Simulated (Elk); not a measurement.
**Electronic structure of magnetic GdNi**

Wanted: the exchange-split electronic structure of GdNi.

Calculated with Elk 11.2.3 (patched build); PBE with U = 6.00 eV on Gd f; all-electron APW+lo, Dirac cores, scalar-relativistic bands.

## (1) Set-up

It takes space group Cmcm (No. 63, orthorhombic). Conventional cell: a = 3.778 Å, b = 10.365 Å, c = 4.221 Å, α = 90.00°, β = 90.00°, γ = 90.00°. Gd has 7 Ni at 2.90 to 2.99 Å nearest. Nearest to Ni lie 2 Ni at 2.58 Å and 7 Gd at 2.90 to 2.99 Å. Farther neighbours are not listed.

## (2) The magnetic state

Bands and densities of states are read from a converged potential, so the magnetic state comes first.

This is the lowest of the starts that converged (ferro ++++).

Moments are seeded by fields in the spheres (the last three columns under atoms), set against the wanted direction and reduced each loop.

Input file elk.in:

```
tasks
  0
  33
  73

xctype
  20

rgkmax
  7.0

nempty
  8

swidth
  0.001837

reducebf
  0.6

epsengy
  1e-05

maxscl
  100

lmaxi
  3

spinpol
  .true.

sppath
  './'

avec
  3.56969264942 -9.79350564087 0.00000000000
  3.56969264942 9.79350564087 0.00000000000
  0.00000000000 0.00000000000 7.97653397205

atoms
  2
  'Gd.in'
  2
  0.8600000000 0.1400000000 0.2500000000   0.000000 0.000000 -0.500000
  0.1400000000 0.8600000000 0.7500000000   0.000000 0.000000 -0.500000
  'Ni.in'
  2
  0.5720000000 0.4280000000 0.2500000000   0.000000 0.000000 -0.100000
  0.4280000000 0.5720000000 0.7500000000   0.000000 0.000000 -0.100000

ngridk
  10 10 10

dft+u
  1 1
  1 3 0.220496 0.000000

plot3d
  0 0 0
  1 0 0
  0 1 0
  0 0 1
  28 28 22
```

The run is started by

```
$ OMP_NUM_THREADS=8 elk
```

Numbers of over 12 decimals in the logs are rounded to 6 here.

Log:

```text
Warning(init1): few empty states an atom for a second variation :    8.000000000
 they are its basis, with spin, DFT+U, afieldc (12 by default), in Hartree-Fock and RDMFT; 30 and more for pressures
Warning(gndstate): core states of species 2 leak from the muffin-tin :   0.2793982944E-03
Warning(gndstate): forces or DFT+U at lmaxo under 8 : 6
  [figures from our tests cut]: type lmaxo 8 and lmaxapw 10

--- INFO.OUT ---
┌─────────────────────────┐
│ Elk code version 11.2.3 │
└─────────────────────────┘

All units are atomic (Hartree, Bohr, etc.)

┌─────────────────────────────────────────────────┐
│ Ground-state run starting from atomic densities │
└─────────────────────────────────────────────────┘

Lattice vectors :
   3.569692649      -9.793505641       0.000000000
   3.569692649       9.793505641       0.000000000
   0.000000000       0.000000000       7.976533972

Species : 1 (Gd)
 parameters loaded from : Gd.in
 name : gadolinium
 nuclear charge    :   -64.00000000
 electronic charge :    64.00000000
 atomic mass :    286649.2145
 muffin-tin radius :    2.800000000
 number of radial points in muffin-tin :   1393
 inner part over the whole radius :   0.9992705866E-02
 number on inner part of muffin-tin    :    998
 approximate nuclear radius :   0.9600684756E-04
 number of mesh points to nuclear radius :    511
 atomic positions (lattice), magnetic fields (Cartesian) :
  1 :   0.36000000  0.14000000  0.25000000    0.00000000  0.00000000 -0.50000000
  2 :  -0.36000000 -0.14000000 -0.25000000    0.00000000  0.00000000 -0.50000000

Species : 2 (Ni)
 parameters loaded from : Ni.in
 name : nickel
 nuclear charge    :   -28.00000000
 electronic charge :    28.00000000
 atomic mass :    106991.5231
 muffin-tin radius :    2.400000000
 number of radial points in muffin-tin :    993
 inner part over the whole radius :   0.9944305101E-02
 number on inner part of muffin-tin    :    701
 approximate nuclear radius :   0.7325707712E-04
 number of mesh points to nuclear radius :    335
 atomic positions (lattice), magnetic fields (Cartesian) :
  1 :   0.07200000  0.42800000  0.25000000    0.00000000  0.00000000 -0.10000000
  2 :  -0.07200000 -0.42800000 -0.25000000    0.00000000  0.00000000 -0.10000000

Total number of atoms per unit cell :    4
Total muffin-tin volume :    299.7163167
 ratio of muffin-tin to unit cell volume :   0.5373993901

Spin treatment :
 spin-polarised
 global magnetic field (Cartesian) :    0.000000000       0.000000000       0.000000000
 collinear magnetisation in z-direction

Number of Bravais lattice symmetries :    8
Number of crystal symmetries         :    8
Crystal has inversion symmetry
Real symmetric eigensolver will be used

k-point grid :     10    10    10
k-point offset :    0.000000000       0.000000000       0.000000000
k-point set is reduced with full crystal symmetry group
Total number of k-points :      186

Muffin-tin radius times maximum |G+k| :    7.000000000
 using average radius
Maximum |G+k| for APW functions       :    2.692307692
Maximum (1/2)|G+k|²                   :    3.624260355
Maximum |G| for potential and density :    12.00000000
Constant for pseudocharge density :    8
 order of it for each species :   15  15
 order of it for pair densities of each species (exact exchange by exxq0 0: 15) :   11   8
Radial integration step length :    1

G-vector grid sizes :     40    40    32
Number of G-vectors :    16295

Maximum angular momentum used for
 APW functions            :    8
 outer part of muffin-tin :    6
 inner part of muffin-tin :    3

Number of empty states         :     32
Total number of valence states :    134
Total number of core states    :    116

Third-order local-orbitals added for an l without core states : T
Total number of local-orbitals :    112

Exchange-correlation functional :     20     0     0
 Perdew-Burke-Ernzerhof, Phys. Rev. Lett. 77, 3865 (1996)
 gradient requirement :    1
 generalised gradient approximation (GGA)

DFT+U calculation
 fully localised limit (FLL)
 see Phys. Rev. B 52, R5467 (1995)
 species : 1 (Gd), l = 3, U =   0.22049600, J =   0.00000000

Smearing type :    3
 Fermi-Dirac
Smearing width :   0.1837000000E-02
Effective electronic temperature (K) :    580.0787206

Mixing type :    3
 Broyden mixing, J. Phys. A: Math. Gen. 17, L317 (1984)

Kohn-Sham potential initialised from atomic data

┌──────────────────────────────┐
│ Self-consistent loop started │
└──────────────────────────────┘

┌─────────────────┐
│ Loop number : 1 │
└─────────────────┘

Energies :
 Fermi                       :     0.145138
 sum of occupied eigenvalues :     -15659.913880992
 electron kinetic            :      27700.620076884
 core electron kinetic       :      26951.656847291
 Coulomb                     :     -52674.525983196
 Coulomb potential           :     -42509.537205035
 nuclear-nuclear             :     -2549.2371197467
 electron-nuclear            :     -57802.235325625
 Hartree                     :      7676.9464621754
 Madelung                    :     -31419.757380679
 xc potential                :     -849.79962977937
 xc effective B-field        :     -1.331941
 external B-field            :      0.000000
 exchange                    :     -619.21655108360
 correlation                 :     -9.959299
 DFT+U                       :      1.514599
 electron entropic           :    -0.69777316133086E-03
 total energy                :     -25601.567855541
 (external B-field energy excluded from total)

Density of states at Fermi energy :    62.56193638
 (states/Hartree/unit cell)

Estimated indirect band gap :   0.2177343809E-03
 from k-point 86 to k-point 6
Estimated direct band gap   :   0.2944913075E-02
 at k-point 105

Charges :
 core                        :    116.0000000
 valence                     :    68.00000000
 interstitial                :    4.611438618
 muffin-tins (core leakage)
  species : 1 (Gd)
   atom 1                    :    61.69177228     (  0.1006509263E-04)
   atom 2                    :    61.69177228     (  0.1006509263E-04)
  species : 2 (Ni)
   atom 1                    :    28.00250841     (  0.2691284763E-03)
   atom 2                    :    28.00250841     (  0.2691284763E-03)
 total in muffin-tins        :    179.3885614
 total calculated charge     :    183.9981154
 total charge                :    184.0000000
 error                       :   0.1884568299E-02

Moments :
 interstitial                :   0.1510116986
 muffin-tins
  species : 1 (Gd)
   atom 1                    :    6.941466170
   atom 2                    :    6.941466170
  species : 2 (Ni)
   atom 1                    :   0.4502679217
   atom 2                    :   0.4502679217
 total in muffin-tins        :    14.78346818
 total moment                :    14.93447988

[... earlier loops left out ...]

┌──────────────────┐
│ Loop number : 23 │
└──────────────────┘

Energies :
 Fermi                       :     0.263173
 sum of occupied eigenvalues :     -15644.302304658
 electron kinetic            :      27691.216302305
 core electron kinetic       :      26952.835285107
 Coulomb                     :     -52667.578017515
 Coulomb potential           :     -42515.719968212
 nuclear-nuclear             :     -2549.2371197467
 electron-nuclear            :     -57782.390764326
 Hartree                     :      7664.0498665576
 Madelung                    :     -31409.718033409
 xc potential                :     -818.41245847580
 xc effective B-field        :     -1.386180
 external B-field            :      0.000000
 exchange                    :     -618.00215380549
 correlation                 :     -9.951887
 DFT+U                       :      1.530404
 electron entropic           :    -0.89450891304401E-03
 total energy                :     -25602.786245844
 (external B-field energy excluded from total)

Density of states at Fermi energy :    80.18906476
 (states/Hartree/unit cell)

Estimated indirect band gap :   0.2395998825E-03
 from k-point 8 to k-point 103
Estimated direct band gap   :   0.2030398032E-02
 at k-point 134

Charges :
 core                        :    116.0000000
 valence                     :    68.00000000
 interstitial                :    5.244566827
 muffin-tins (core leakage)
  species : 1 (Gd)
   atom 1                    :    62.08633637     (  0.9673523799E-05)
   atom 2                    :    62.08633637     (  0.9673523799E-05)
  species : 2 (Ni)
   atom 1                    :    27.29138022     (  0.2793982944E-03)
   atom 2                    :    27.29138022     (  0.2793982944E-03)
 total in muffin-tins        :    178.7554332
 total calculated charge     :    183.9981961
 total charge                :    184.0000000
 error                       :   0.1803943404E-02

Moments :
 interstitial                :   0.5758276805
 muffin-tins
  species : 1 (Gd)
   atom 1                    :    7.229362521
   atom 2                    :    7.229362521
  species : 2 (Ni)
   atom 1                    :  -0.1150421937
   atom 2                    :  -0.1150421937
 total in muffin-tins        :    14.22864065
 total moment                :    14.80446834

┌──────────────────────────────┐
│ Self-consistent loop stopped │
└──────────────────────────────┘

Warning : core states of species 2 leak from the muffin-tin :   0.2793982944E-03

Warning : forces or DFT+U at lmaxo under 8 : 6

Wrote STATE.OUT
```

Elapsed: 15 min, on 8 threads of Arm Neoverse V2, shared host; peak memory 1.2 GiB; 1.6 h of CPU time.

Spin moment in the muffin-tin sphere by atom:

```
atom  spin moment in the muffin-tin sphere (μB)
 Gd1                                       7.23
 Gd2                                       7.23
 Ni3                                      -0.12
 Ni4                                      -0.12
```

Numbers from this step:

| Item | Value |
| --- | --- |
| density of states at the Fermi level | 2.947 states/eV/cell |
| moment between the spheres | 0.5758 μB |
| magnetization | 14.80 μB |
| final state | ferromagnetic |

The moments seeded on 2 Ni atoms fell under 0.15 μB.

## (3) Levels along a path and on the mesh

The potential is kept. Point names follow a standard table for this cell's lattice and can differ from other conventions. The density of states is interpolated from the levels on the mesh (so its value at the Fermi level can differ from the smeared one of the ground-state run), and the bands are solved anew along a path of special points.

Input file elk.in:

```
tasks
  10
  20
  15

xctype
  20

rgkmax
  7.0

nempty
  8

swidth
  0.001837

reducebf
  0.6

epsengy
  1e-05

maxscl
  100

lmaxi
  3

spinpol
  .true.

sppath
  './'

avec
  3.56969264942 -9.79350564087 0.00000000000
  3.56969264942 9.79350564087 0.00000000000
  0.00000000000 0.00000000000 7.97653397205

atoms
  2
  'Gd.in'
  2
  0.8600000000 0.1400000000 0.2500000000   0.000000 0.000000 -0.000500
  0.1400000000 0.8600000000 0.7500000000   0.000000 0.000000 -0.000500
  'Ni.in'
  2
  0.5720000000 0.4280000000 0.2500000000   0.000000 0.000000 -0.000100
  0.4280000000 0.5720000000 0.7500000000   0.000000 0.000000 -0.000100

ngridk
  10 10 10

dft+u
  1 1
  1 3 0.220496 0.000000

wplot
  300 60 1
  -0.35000 0.25000

plot1d
  7 84
  0.00000000 0.00000000 0.00000000
  -0.50000000 0.50000000 0.00000000
  -0.28321432 0.71678568 0.00000000
  0.28321432 0.28321432 0.00000000
  0.00000000 0.00000000 0.00000000
  0.00000000 0.00000000 0.50000000
  0.28321432 0.28321432 0.50000000
```

The run is started by

```
$ OMP_NUM_THREADS=8 elk
```

Log:

```text
┌─────────────────────────────────┐
│ Elk code version 11.2.3 started │
└─────────────────────────────────┘

Info(readinput): the functional depends on the density's gradient
 muffin-tin radial points multiplied by    2.00000
 (not where nrmtscf is given)

┌───────────────────┐
│ Current task : 10 │
└───────────────────┘

Info(findsymcrys): atomic basis shift (lattice) :
  0.5000000000       0.000000000       0.000000000
See GEOMETRY.OUT for new atomic positions

Info(writedos):
 Total density of states written to TDOS.OUT

 Partial density of states written to PDOS_Sss_Aaaaa.OUT
 for all species and atoms

 Spin-quantisation axis :    0.000000000       0.000000000       1.000000000

 Eigenvalues of a random matrix symmetrised with the site
 symmetries in the Yₗₘ basis written to ELMIREP.OUT for all
 species and atoms. Degenerate eigenvalues correspond to
 irreducible representations of each site symmetry group

 Interstitial density of states written to IDOS.OUT

 Fermi energy is at zero in plots

 DOS units are states/Hartree/unit cell

┌───────────────────┐
│ Current task : 20 │
└───────────────────┘

Info(bandstr):
 Band structure plot written to BAND.OUT

 Fermi energy is at zero in plot

 Vertex location lines written to BANDLINES.OUT

┌───────────────────┐
│ Current task : 15 │
└───────────────────┘

Warning(init1): few empty states an atom for a second variation :    8.000000000
 they are its basis, with spin, DFT+U, afieldc (12 by default), in Hartree-Fock and RDMFT; 30 and more for pressures

Info(writelsj):
 muffin-tin L, S and J expectation values written to LSJ.OUT

┌──────────────────┐
│ Elk code stopped │
└──────────────────┘
```

Elapsed: 2.8 min, on 8 threads; peak memory 1.3 GiB; 12 min of CPU time.

The electronic bands at the labelled points (eV, zero at the Fermi level; # counts the bands kept):

```
          point  up #27  up #28  up #29  up #30  down #12  down #13  down #14  down #15
              Γ    0.76    0.78    0.88    1.73     -1.17      1.22      1.38      1.67
0.55 of the way    0.38    0.76    0.92    2.04     -1.21      0.89      1.35      1.58
              Y    0.21    0.76    0.81    1.91     -1.24      0.78      1.31      1.41
0.46 of the way    0.07    0.44    0.48    1.63     -1.16      0.76      0.95      1.07
             C0   -0.72   -0.66   -0.01    0.90     -0.94     -0.48      0.08      0.49
        halfway   -0.53   -0.52    0.21    0.48     -1.14     -0.18      0.19      0.67
             Σ0   -0.72   -0.66   -0.01    0.90     -0.94     -0.48      0.08      0.49
0.47 of the way   -0.77   -0.01    0.49    1.51     -0.83     -0.60      0.64      1.09
              Γ    0.76    0.78    0.88    1.73     -1.17      1.22      1.38      1.67
0.46 of the way   -0.02    0.76    0.90    0.91     -0.85      0.33      1.45      1.49
              Z    0.20    0.20    0.81    0.81     -1.10      0.71      0.71      1.58
0.47 of the way    0.05    0.05    0.54    0.54     -1.05      0.75      0.75      1.15
             A0   -0.41   -0.41    0.63    0.63     -1.02      0.09      0.09      1.35
```

The density of states has structure finer than the step of the table below, so its rows give means over 0.5 eV, whole bins alone (the curve runs from -9.52 to 6.75 eV). Peaks (eV: height): up -8.11: 85.7; down -2.34: 8.00, 3.16: 36.7; Gd1 f up -8.11: 42.5; Gd1 f down 3.16: 17.7; Ni3 d up -1.96: 2.42, -1.09: 3.64.

The density of states by energy, zero at the Fermi level; means over each step; values in states/eV/cell:

```
energy (eV)      up     down  Gd1 f up  Gd1 f down  Ni3 d up  Ni3 d down
       -9.0       0        0         0           0         0           0
       -8.5  0.0791        0    0.0391           0    3.6e-5           0
       -8.0    27.9        0      13.9           0   0.00787           0
       -7.5       0        0         0           0         0           0
       -7.0       0        0         0           0         0           0
       -6.5  0.0104        0         0           0         0           0
       -6.0   0.111  0.00713    1.6e-4           0    1.6e-4      9.2e-6
       -5.5   0.204    0.103    2.1e-4      4.4e-5    6.5e-4      2.6e-4
       -5.0   0.328    0.201    3.2e-4      1.0e-4   0.00241     0.00113
       -4.5   0.449    0.342    4.6e-4      2.2e-4   0.00752     0.00446
       -4.0   0.776    0.524   0.00101      4.6e-4    0.0303      0.0171
       -3.5   0.848    0.812   0.00144     0.00118    0.0594      0.0599
       -3.0    1.67     1.28   0.00262     0.00255     0.245       0.220
       -2.5    3.93     4.53   0.00738     0.00992      1.20        1.53
       -2.0    5.49     6.03    0.0115      0.0158      2.08        2.40
       -1.5    5.45     5.92   0.00907      0.0139      2.09        2.48
       -1.0    4.87     4.21   0.00915      0.0130      1.96        1.63
       -0.5    1.78    0.608   0.00380     0.00420     0.390       0.108
        0.0    1.77     1.36   0.00434      0.0112     0.244       0.155
        0.5    2.22     1.44   0.00592      0.0173     0.254       0.115
        1.0    2.46     1.82   0.00717      0.0359     0.267       0.117
        1.5    1.94     2.67   0.00634      0.0848     0.221       0.160
        2.0    1.14     2.30   0.00476       0.161     0.108       0.155
        2.5   0.665     1.92   0.00313       0.421    0.0563      0.0837
        3.0   0.979     22.8   0.00472        10.7    0.0632       0.116
        3.5    1.88     4.87   0.00761        1.95     0.100      0.0611
        4.0    1.97    0.781   0.00623       0.108    0.0879      0.0293
        4.5    1.27     1.60   0.00435      0.0932    0.0435      0.0613
        5.0    1.58     2.07   0.00494      0.0583    0.0446      0.0721
        5.5   0.905     1.25   0.00637      0.0247    0.0163      0.0359
        6.0   0.765     1.55   0.00666      0.0199    0.0135      0.0377
```

## (4) Summary of results

| Item | Value |
| --- | --- |
| state | ferromagnetic |
| largest moment | 7.23 μB |

In words: Right at the Fermi level (the table gives means over its steps) the density of states is 1.5 states/eV a cell for spin up and 1.4 for spin down. Within the window shown, the centres of the Gd1 f states of the two spins lie 11 eV apart, a rough measure of the splitting of the spins, to which the U adds. The state is the lowest of the starts that converged. These are Kohn–Sham levels without spin–orbit coupling. The f shell is half filled, so the spin-only picture is fair.

[Logs and program files are shortened in this print: banners, set-up blocks, solver, clock and traceback lines can be left out without a mark of their own.]

[Logs are printed without paths, hosts, clocks, repeated set-up lines and the standing remarks that a program may print on its own settings, such as how far it seeks lower states.]

[Hosts, paths, dates, database ids (printed as entryN), source tags and the programs' standing remarks are cut or masked in the printed files.]

[Where a cell is said to come from a database of computed structures, the database is the Materials Project.]
